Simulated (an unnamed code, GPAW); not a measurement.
## Optical response of a layer of BaPb2N2 (model structure)

Aim: how much light one layer of BaPb2N2 (model structure) absorbs, and at which energies. The cell was made here by substitution or stacking, whether or not such a phase is known. The cell is first relaxed with the unnamed code.

Calculated with GPAW 26.7.0; DFT, revPBE, plane-wave PAW (GPAW data sets), scalar-relativistic, RPA, optical limit.

## 1. Set-up

The cell holds 5 atoms: 2 Pb, 1 Ba and 2 N. Its edges and angles: a = 3.685 Å, b = 3.685 Å, c = 35.747 Å, α = 90.0°, β = 90.0°, γ = 120.0°. All Sr replaced by Ba in a single layer of SrPb2N2. Vacuum lies along c. The height across the vacuum is the one that the program set for its solve, not the one typed.

Structure file:

```
Pb Ba N
1.0
     3.68495    0.00000    0.00000
    -1.84247    3.19126    0.00000
     0.00000    0.00000   35.74710
Pb Ba N
2 1 2
Cartesian
  0.0000 0.0000 7.9169
  0.0000 2.1275 13.8905
  1.8425 1.0638 10.9037
  0.0000 0.0000 12.5850
  0.0000 2.1275 9.2224
```

## 2. Relaxation

Spectra hang on bond lengths, so the cell is first brought to its minimum.

This step: DFT, revPBE, plane-wave PAW, default files, scalar-relativistic, relaxation (unnamed code).

input.yaml reads:

```yaml
crystal:
  lattice:
    - [3.68494576, 0.0, 0.0]
    - [-1.84247289, 3.19125664, 0.0]
    - [0.0, 0.0, 21.80736046]
  atoms:
    - { symbol: Pb, position: [0.0, 0.0, 0.36303825] }
    - { symbol: Pb, position: [0.33333333, 0.66666667, 0.63696175] }
    - { symbol: Ba, position: [0.66666667, 0.33333333, 0.5] }
    - { symbol: "N", position: [0.0, 0.0, 0.57709812] }
    - { symbol: "N", position: [0.33333333, 0.66666667, 0.42290188] }
  periodic: [true, true, false]
kpoints:
  mp_grid: { grid: [7, 7, 1] }
scf:
  occupations: { method: fermi_dirac, width: 0.05 }
hamiltonian:
  xc: revpbe
output:
  forces: true
  stress: true
relax:
  f_tol: 0.02
  max_steps: 50
  cell: {}
```

Started as:

```console
dft run input.yaml --threads 1 --pin off --max-ram 4096MiB --backend cpu --events-out ev --progress --plain --runs-dir out
```

Numbers of over 12 decimals in the logs are rounded to 6 here.

Output:

```text
Warning: crystal.periodic: the lattice vector that does not repeat stood 0.000° off the slab's normal, 21.807 Å along it as the deck builds it. The run solves the slab on a vector along the normal, 35.747 Å long, with every atom where it was (on the deck's vector they left 15.83 Å outside them, and the widest stretch free of ions among them is 1.68 Å). A fractional position that the run reports is one of the run's ce [...]
crystal.periodic: the lattice vector that does not repeat stood 0.000° off the slab's normal, 21.807 Å along it as the deck builds it. The run solves the slab on a vector along the normal, 35.747 Å long, with every atom where it was (on the deck's vector they left 15.83 Å outside them, and the widest stretch free of ions among them is 1.68 Å). A fractional position that the run reports is one of the run's cell, which [...]
Engine: dft, aarch64-unknown-linux-gnu
Pseudopotentials: kind: paw
Pseudopotential: Pb, paw, valence charge 14, recommended cutoff 420 eV (normal), Pb.paw
Pseudopotential: Ba, paw, valence charge 10, recommended cutoff 420 eV (normal), Ba.paw
Pseudopotential: N, paw, valence charge 5, recommended cutoff 420 eV (normal), N.paw
Functional definition: revPBE
  parameter kappa = 1.245
  parameter beta = 0.066725
  exchange = pbe_x(kappa = kappa, mu = beta*pi^2/3)
  correlation = pbe_c(beta = beta)
Crystal: 5 atoms, lattice volume = 420.372 Å³
Basis set: ecut = 420 eV, 8231 PW (Γ), exchange–correlation on 50×50×480 points (8 copies of the dense FFT grid, shifted against one another)
Bands: 29, of which v1, the nominal top of the filled ones, is band 24 counted from 1 (23 counted from 0)
Symmetry: 12 space group operations
Space group: P-3m1 (ITA 164), of the structure as read, at distance tolerance 7.5e-5 Å
k-points: 8 of 49
Non-local potential: Pb, projectors of the file, l = 0: 2, l = 1: 2, l = 2: 2, l = 3: 2
Non-local potential: Ba, projectors of the file, l = 0: 3, l = 1: 2, l = 2: 2, l = 3: 2
Non-local potential: N, projectors of the file, l = 0: 2, l = 1: 2, l = 2: 1
PAW form: soft (Blöchl's): semilocal exchange-correlation on the pseudo side does not see the compensation charge
PAW frozen core: Pb, regenerated for the run's functional, and the local potential with it (the file was generated under x = pbe(κ = 0.804, μ = 0.219515), c = pbe(β = 0.066725))
PAW frozen core: Ba, regenerated for the run's functional, and the local potential with it (the file was generated under x = pbe(κ = 0.804, μ = 0.219515), c = pbe(β = 0.066725))
PAW frozen core: N, regenerated for the run's functional, and the local potential with it (the file was generated under x = pbe(κ = 0.804, μ = 0.219515), c = pbe(β = 0.066725))
PAW one-centre angular grid: Pb, 590 points (default); XC on 64 Gauss nodes
PAW one-centre angular grid: Ba, 194 points (default); XC on 64 Gauss nodes
PAW one-centre angular grid: N, 110 points (default); XC on 64 Gauss nodes
Initial density: superposition of atomic densities (neutral atoms: chi_scale 0, normalization atom), corrected by the library's trained network
Initial wavefunctions: pseudopotential atomic-orbital guess
Functional: x = revpbe(κ = 1.245, μ = 0.219515), c = pbe(β = 0.066725)
SCF iter   1: F=—  HF=-30561.033581 eV  |F-HF|=—  |Δ(HF+E_count)|=         —  Δρ=2.37e-3  dr2=2.43e-2  ethr=1.77e-3  ⟨swp⟩=15.5  Hψ=1823  notcnv=0
preconditioner: auto → Resta (q_TF=auto, 1.900 Å⁻¹)  ε∞=1.8  [insulator: Δε(μ)=1.412 eV  Ē_g=13.815 eV  σ=0.050 eV  W_gap=1.00  n_scr=20 (ndim 8)  ℏωp=12.3 eV  f_vac=0.713  D(μ)=0.00/eV (n_scr^D=0)  ε∞_Penn≈1.8  vacuum switching on, ρ_ref=1.4e-2 e/Å³]
SCF iter   2: F=—  HF=-30561.038647 eV  |F-HF|=—  |Δ(HF+E_count)|=   5.07e-3  Δρ=2.06e-3  dr2=4.75e-2  ethr=5.05e-5  ⟨swp⟩=3.2  Hψ=640  notcnv=0  defer=5
SCF iter   3: F=—  HF=-30561.034063 eV  |F-HF|=—  |Δ(HF+E_count)|=   4.58e-3  Δρ=8.21e-4  dr2=5.11e-3  ethr=5.05e-5  ⟨swp⟩=3.4  Hψ=398  notcnv=0  defer=5
SCF iter   4: F=—  HF=-30561.034250 eV  |F-HF|=—  |Δ(HF+E_count)|=   1.88e-4  Δρ=2.71e-4  dr2=3.90e-4  ethr=1.07e-5  ⟨swp⟩=2.8  Hψ=349  notcnv=0  defer=5
SCF iter   5: F=—  HF=-30561.034492 eV  |F-HF|=—  |Δ(HF+E_count)|=   2.42e-4  Δρ=5.29e-5  dr2=1.16e-5  ethr=8.13e-7  ⟨swp⟩=3.2  Hψ=471  notcnv=0  defer=5
SCF iter   6: F=—  HF=-30561.034556 eV  |F-HF|=—  |Δ(HF+E_count)|=   6.40e-5  Δρ=1.62e-5  dr2=1.24e-6  ethr=2.42e-8  ⟨swp⟩=3.8  Hψ=592  notcnv=0  defer=5
SCF iter   7: F=—  HF=-30561.034557 eV  |F-HF|=—  |Δ(HF+E_count)|=   1.17e-6  Δρ=6.82e-6  dr2=3.35e-7  ethr=2.59e-9  ⟨swp⟩=3.1  Hψ=510  notcnv=0  defer=5
SCF iter   8: F=-30561.034557 eV  HF=-30561.034557 eV  |F-HF|=5.71e-10  |Δ(HF+E_count)|=   2.23e-8  Δρ=2.26e-6  dr2=2.58e-8  ethr=2.08e-10  ⟨swp⟩=7.4  Hψ=1164  notcnv=0
SCF 1 converged in 8 iterations: F = -30561.034557 eV  dr2 = 2.58e-8
  greatest PAW one-centre occupation: 0.979 electrons in one spin orbital (limit 2), on the Pb atom at site 1 (counted from 0), in its partial waves of l = 2
relax step   1: F+E_penalty+E_count = -30561.03455733 eV  Δ(F+E_penalty+E_count) = +0.000e0 eV  max|allowed force component| = 6.989e-1 eV/Å  Δτ_max = 0.0000 Å  P = +2.506 N/m  Ω = 420.372 Å³  fix = [c, alpha, beta]  reactions: c +0.000 N/m  (8 SCF iters, dr2 threshold 1.00e-7 eV, accepted)
Crystal: 5 atoms, lattice volume = 429.862 Å³
Basis set: ecut = 420 eV, 8459 PW (Γ), exchange–correlation on 50×50×480 points (8 copies of the dense FFT grid, shifted against one another)
Initial density: handed on by an earlier stage of this run
Initial wavefunctions: those handed on with the density
iter 1 solved again at ethr=2.05e-3 eV; its pass at ethr=3.10e-3 eV (dr2=9.82e-1 eV) is discarded
SCF iter   1: F=—  HF=-30561.306233 eV  |F-HF|=—  |Δ(HF+E_count)|=         —  Δρ=7.69e-3  dr2=9.63e-1  ethr=2.05e-3  ⟨swp⟩=2.0  Hψ=1739  notcnv=0
preconditioner: auto → Resta (q_TF=auto, 1.893 Å⁻¹)  ε∞=1.8  [insulator: Δε(μ)=0.975 eV  Ē_g=13.771 eV  σ=0.050 eV  W_gap=1.00  n_scr=20 (ndim 8)  ℏωp=12.1 eV  f_vac=0.706  D(μ)=0.00/eV (n_scr^D=0)  ε∞_Penn≈1.8  vacuum switching on, ρ_ref=1.4e-2 e/Å³]
SCF iter   2: F=—  HF=-30561.159634 eV  |F-HF|=—  |Δ(HF+E_count)|=   1.47e-1  Δρ=2.97e-3  dr2=3.86e-1  ethr=2.01e-3  ⟨swp⟩=5.6  Hψ=655  notcnv=0  defer=3
SCF iter   3: F=—  HF=-30561.105054 eV  |F-HF|=—  |Δ(HF+E_count)|=   5.46e-2  Δρ=3.19e-3  dr2=6.78e-2  ethr=8.04e-4  ⟨swp⟩=4.8  Hψ=566  notcnv=0  defer=3
SCF iter   4: F=—  HF=-30561.098357 eV  |F-HF|=—  |Δ(HF+E_count)|=   6.70e-3  Δρ=1.43e-3  dr2=7.35e-3  ethr=1.41e-4  ⟨swp⟩=3.1  Hψ=434  notcnv=0  defer=3
[...]
Crystal: 5 atoms, lattice volume = 426.426 Å³
Basis set: ecut = 420 eV, 8363 PW (Γ), exchange–correlation on 50×50×480 points (8 copies of the dense FFT grid, shifted against one another)
iter 1 solved again at ethr=2.20e-4 eV; its pass at ethr=3.10e-3 eV (dr2=1.06e-1 eV) is discarded
SCF iter   1: F=—  HF=-30561.145046 eV  |F-HF|=—  |Δ(HF+E_count)|=         —  Δρ=2.04e-3  dr2=1.14e-1  ethr=2.20e-4  ⟨swp⟩=2.2  Hψ=1542  notcnv=0
preconditioner: auto → Resta (q_TF=auto, 1.896 Å⁻¹)  ε∞=1.8  [insulator: Δε(μ)=1.288 eV  Ē_g=13.694 eV  σ=0.050 eV  W_gap=1.00  n_scr=20 (ndim 8)  ℏωp=12.2 eV  f_vac=0.705  D(μ)=0.00/eV (n_scr^D=0)  ε∞_Penn≈1.8  vacuum switching on, ρ_ref=1.4e-2 e/Å³]
SCF iter   2: F=—  HF=-30561.139276 eV  |F-HF|=—  |Δ(HF+E_count)|=   5.77e-3  Δρ=2.09e-3  dr2=1.21e-1  ethr=2.20e-4  ⟨swp⟩=5.4  Hψ=605  notcnv=0
SCF iter   3: F=—  HF=-30561.125820 eV  |F-HF|=—  |Δ(HF+E_count)|=   1.35e-2  Δρ=1.04e-3  dr2=8.91e-3  ethr=2.20e-4  ⟨swp⟩=3.8  Hψ=381  notcnv=0
SCF iter   4: F=—  HF=-30561.124684 eV  |F-HF|=—  |Δ(HF+E_count)|=   1.14e-3  Δρ=3.94e-4  dr2=4.98e-4  ethr=1.86e-5  ⟨swp⟩=2.6  Hψ=466  notcnv=0  defer=2
SCF iter   5: F=—  HF=-30561.124770 eV  |F-HF|=—  |Δ(HF+E_count)|=   8.65e-5  Δρ=1.58e-4  dr2=1.03e-4  ethr=1.04e-6  ⟨swp⟩=3.5  Hψ=489  notcnv=0  defer=2
SCF iter   6: F=—  HF=-30561.124776 eV  |F-HF|=—  |Δ(HF+E_count)|=   5.62e-6  Δρ=3.90e-5  dr2=5.37e-6  ethr=2.14e-7  ⟨swp⟩=2.4  Hψ=362  notcnv=0  defer=2
SCF iter   7: F=-30561.124779 eV  HF=-30561.124778 eV  |F-HF|=1.77e-7  |Δ(HF+E_count)|=   2.44e-6  Δρ=7.82e-6  dr2=2.73e-7  ethr=1.04e-9  ⟨swp⟩=5.5  Hψ=1489  notcnv=0
SCF 3 converged in 7 iterations: F = -30561.124779 eV  dr2 = 2.73e-7
relax step   3: F+E_penalty+E_count = -30561.12477856 eV  Δ(F+E_penalty+E_count) = -2.656e-2 eV  max|allowed force component| = 2.289e-1 eV/Å  Δτ_max = 0.0534 Å  P = +0.035 N/m  Ω = 426.426 Å³  energy of the carried Pulay correction = -1.511e-3 eV  fix = [c, alpha, beta]  reactions: c +0.000 N/m  (7 SCF iters, dr2 threshold 5.00e-7 eV, accepted)
[...]
relax step   4: F+E_penalty+E_count = -30561.12838088 eV  Δ(F+E_penalty+E_count) = -3.602e-3 eV  max|allowed force component| = 8.481e-2 eV/Å  Δτ_max = 0.0756 Å  P = -0.109 N/m  Ω = 432.073 Å³  energy of the carried Pulay correction = -2.901e-3 eV  fix = [c, alpha, beta]  reactions: c -0.000 N/m  (8 SCF iters, dr2 threshold 5.00e-7 eV, accepted)
[...]
relax step   5: F+E_penalty+E_count = -30561.13292465 eV  Δ(F+E_penalty+E_count) = -4.544e-3 eV  max|allowed force component| = 5.325e-3 eV/Å  Δτ_max = 0.0293 Å  P = +0.003 N/m  Ω = 429.551 Å³  energy of the carried Pulay correction = -2.283e-3 eV  fix = [c, alpha, beta]  reactions: c +0.000 N/m  (7 SCF iters, dr2 threshold 4.50e-7 eV, accepted)
Initial wavefunctions: pseudopotential atomic-orbital guess (no wavefunctions were taken with the density)
iter 1 solved again at ethr=1.56e-5 eV; its pass at ethr=3.10e-3 eV (dr2=7.50e-3 eV) is discarded
SCF iter   1: F=—  HF=-30561.135363 eV  |F-HF|=—  |Δ(HF+E_count)|=         —  Δρ=4.11e-5  dr2=1.40e-6  ethr=1.56e-5  ⟨swp⟩=3.6  Hψ=2489  notcnv=0
eigensolver tolerance schedule: the retry pair's looser diagonalisation over-reported the residual by 5344.28 of it (diagonalisation noise at an unbounded share of the residual, at the tolerance the schedule requests for it); recorded, not acted on — ethr = c·dr2/N_el stays at c = 1.0e-1
preconditioner: auto → Resta (q_TF=auto, 1.893 Å⁻¹)  ε∞=1.8  [insulator: Δε(μ)=1.176 eV  Ē_g=13.733 eV  σ=0.050 eV  W_gap=1.00  n_scr=20 (ndim 8)  ℏωp=12.2 eV  f_vac=0.708  D(μ)=0.00/eV (n_scr^D=0)  ε∞_Penn≈1.8  vacuum switching on, ρ_ref=1.4e-2 e/Å³]
SCF iter   2: F=—  HF=-30561.135489 eV  |F-HF|=—  |Δ(HF+E_count)|=   1.26e-4  Δρ=2.25e-5  dr2=1.71e-6  ethr=2.92e-9  ⟨swp⟩=5.4  Hψ=976  notcnv=0
SCF iter   3: F=—  HF=-30561.135508 eV  |F-HF|=—  |Δ(HF+E_count)|=   1.91e-5  Δρ=1.64e-5  dr2=1.16e-6  ethr=2.92e-9  ⟨swp⟩=2.2  Hψ=309  notcnv=0
SCF iter   4: F=—  HF=-30561.135525 eV  |F-HF|=—  |Δ(HF+E_count)|=   1.77e-5  Δρ=3.07e-6  dr2=5.26e-8  ethr=2.41e-9  ⟨swp⟩=2.4  Hψ=283  notcnv=0
SCF iter   5: F=—  HF=-30561.135527 eV  |F-HF|=—  |Δ(HF+E_count)|=   1.59e-6  Δρ=1.32e-6  dr2=5.75e-9  ethr=1.10e-10  ⟨swp⟩=3.8  Hψ=524  notcnv=0
SCF iter   6: F=—  HF=-30561.135527 eV  |F-HF|=—  |Δ(HF+E_count)|=   9.64e-8  Δρ=4.63e-7  dr2=3.53e-10  ethr=1.20e-11  ⟨swp⟩=3.5  Hψ=545  notcnv=0
SCF iter   7: F=—  HF=-30561.135527 eV  |F-HF|=—  |Δ(HF+E_count)|=   3.37e-8  Δρ=1.24e-7  dr2=4.27e-11  ethr=1.00e-12  ⟨swp⟩=3.1  Hψ=451  notcnv=0
SCF iter   8: F=-30561.135527 eV  HF=-30561.135527 eV  |F-HF|=5.82e-10  |Δ(HF+E_count)|=   7.73e-9  Δρ=3.92e-8  dr2=1.09e-11  ethr=1.00e-12  ⟨swp⟩=9.6  Hψ=1609  notcnv=0
SCF 6 converged in 8 iterations: F = -30561.135527 eV  dr2 = 1.09e-11
relax step   6: F+E_penalty+E_count = -30561.13552714 eV  Δ(F+E_penalty+E_count) = -2.602e-3 eV  max|allowed force component| = 5.664e-3 eV/Å  Δτ_max = 0.0000 Å  P = +0.044 N/m  Ω = 429.551 Å³  fix = [c, alpha, beta]  reactions: c +0.000 N/m  stress off target by 4.37e-2 N/m on what of the cell is left free  SCF on the basis re-selected at this cell (its energy is not comparable with the rows above)  (8 SCF iters)
basis re-selected at this cell: Δ(F+E_penalty+E_count) = -2.602e-3 eV, ΔP = +0.041 N/m vs the last step (what re-selecting the basis moved, of the pressure what is left beyond the Pulay correction that the steps carried, after the strain that the cell walked since its last selection, with what the two solves' SCF thresholds leave and, on support functions, any second-order correction that the steps lacked; it is no m [...]
SCF converged after 8 iterations
Free energy (F): -30561.135527 eV
Harris-Foulkes:  -30561.135527 eV  (|F-HF|=5.82e-10)
Internal energy: -30561.135527 eV  (E = F + TS)
E sigma→0 (E₀):  -30561.135527 eV
Entropy (-TS):   -0.000001 eV (-0.000 meV/atom)
Fermi energy:    -3.620945 eV
--- Per-component energies (eV) ---
  E_band       = -737.833878
  E_kinetic    = 999.933162
  E_local      = -107355.652603  (includes V_loc(G=0)·N_el)
  E_nonlocal   = 847.491822
  E_hartree    = 53031.742991
  E_xc         = -730.210364
  E_vxc        = -551.952324  (∫ρ·V_xc dr)
  E_paw        = -26320.614030  (= ΣΔE_a)
  E_vpaw       = -741.139841  (= ΣTr[D̂ρ^β])
  E_aug_tail   = 0.000266  (compensation charges beyond the density's cutoff)
  E_ewald      = 48966.125405
  E_core_change = 0.047825  (= ΣΔE_core)
  E_smearing   = -0.000001  (= −TS)
  E_closure    = 0.000000  (closes the sum)
  Σ components = -30561.135527   (vs F -30561.135527, Δ=0.00e0)
--- Forces (eV/Å), atoms counted from 1 ---
  atom   1  Pb     0.00000000    -0.00000000    -0.00001217
  atom   2  Pb    -0.00000000     0.00000000     0.00001217
  atom   3  Ba     0.00000000     0.00000000     0.00000000
  atom   4  N      0.00000000    -0.00000000     0.00566357
  atom   5  N     -0.00000000     0.00000000    -0.00566357
  max |Σ_I F_I| component: 1.04e-17 eV/Å
--- 2D stress c σ (N/m, compression-positive) ---
        0.043660      -0.000000      -0.000000
       -0.000000       0.043660       0.000000
       -0.000000       0.000000       0.000000
  P = ½ c Tr σ = 0.0437 N/m
--- Relaxed structure (5 steps of the walk, 5 accepted, 1 SCFs on fresh bases) ---
  F+E_penalty+E_count = -30561.13552714 eV   max|allowed force component| = 5.664e-3 eV/Å   (the final SCF, on the basis selected at the relaxed cell)
  cell:  # Å, volume = 429.5507 Å³
    - [3.724959, 5.8361945397126576e-9, 0]
    - [-1.862479, 3.225909, 0]
    - [0, 0, 35.747097]
  atoms:
    - { symbol: Pb, position: [-6.507932117860301e-17, -3.539485428415444e-17, 0.219385] }
    - { symbol: Pb, position: [0.333333, 0.666667, 0.390660] }
    - { symbol: Ba, position: [0.666667, 0.333333, 0.305023] }
    - { symbol: N, position: [-6.426095376456581e-17, -3.9566953707160293e-17, 0.355365] }
    - { symbol: N, position: [0.333333, 0.666667, 0.254681] }
```

Elapsed: 41 s, on 1 thread of Arm Neoverse V2, shared host; peak memory 0.57 GiB.

With the open boundary the program solves in a cell lengthened to 35.7 Å along the normal; volumes below are of that cell.

Step by step:

| step | energy less that of the first step (eV) | largest force component (eV/Å) | volume (Å³) |
| --- | --- | --- | --- |
| 1 | 0.0000 | 0.6989 | 420.37 |
| 2 | -0.0637 | 0.5369 | 429.86 |
| 3 | -0.0902 | 0.2289 | 426.43 |
| 4 | -0.0938 | 0.0848 | 432.07 |
| 5 | -0.0984 | 0.0053 | 429.55 |
| 6* | -0.1010 | 0.0057 | 429.55 |

Relaxation steps marked * repeat the geometry before them on a plane-wave basis chosen anew for their cell, so energy and pressure can jump there.

The run keeps the 12 symmetry operations that it works with, so distortions that break them were not tested.

```
cell as run  before  after  change
      a (Å)   3.685  3.725  +1.1 %
      b (Å)   3.685  3.725  +1.1 %
```

The atoms that moved most (Å, along periodic axes as changes of fractional coordinates times the final cell, across vacuum about the mean position):

| atom | dx | dy | dz | length |
| --- | --- | --- | --- | --- |
| N5 | 0.000 | 0.000 | -0.118 | 0.118 |
| N4 | 0.000 | 0.000 | 0.118 | 0.118 |
| Pb2 | 0.000 | 0.000 | 0.075 | 0.075 |
| Pb1 | 0.000 | 0.000 | -0.075 | 0.075 |

The relaxed structure:

```cif
data_structure
_symmetry_space_group_name_H-M 'P 1'
_symmetry_Int_Tables_number 1
_cell_length_a 3.7250
_cell_length_b 3.7250
_cell_length_c 35.7471
_cell_angle_alpha 90.000
_cell_angle_beta 90.000
_cell_angle_gamma 120.000
_cell_volume 429.55
loop_
_atom_site_label
_atom_site_type_symbol
_atom_site_fract_x
_atom_site_fract_y
_atom_site_fract_z
_atom_site_occupancy
Pb1 Pb 0.00000 0.00000 0.21939 1
Pb2 Pb 0.33333 0.66667 0.39066 1
Ba3 Ba 0.66667 0.33333 0.30502 1
N4 N 0.00000 0.00000 0.35537 1
N5 N 0.33333 0.66667 0.25468 1
```

The relaxation ends with a largest force component of 0.0057 eV/Å.

[end of part 1 of 2]

[Machine, clock and banner lines and Python warnings are left out of the logs.]

[Logs are printed without paths, hosts, clocks, repeated set-up lines and the standing remarks that a program may print on its own settings, such as how far it seeks lower states.]

[Hosts, paths, dates, database ids (printed as entryN), source tags and the programs' standing remarks are cut or masked in the printed files.]
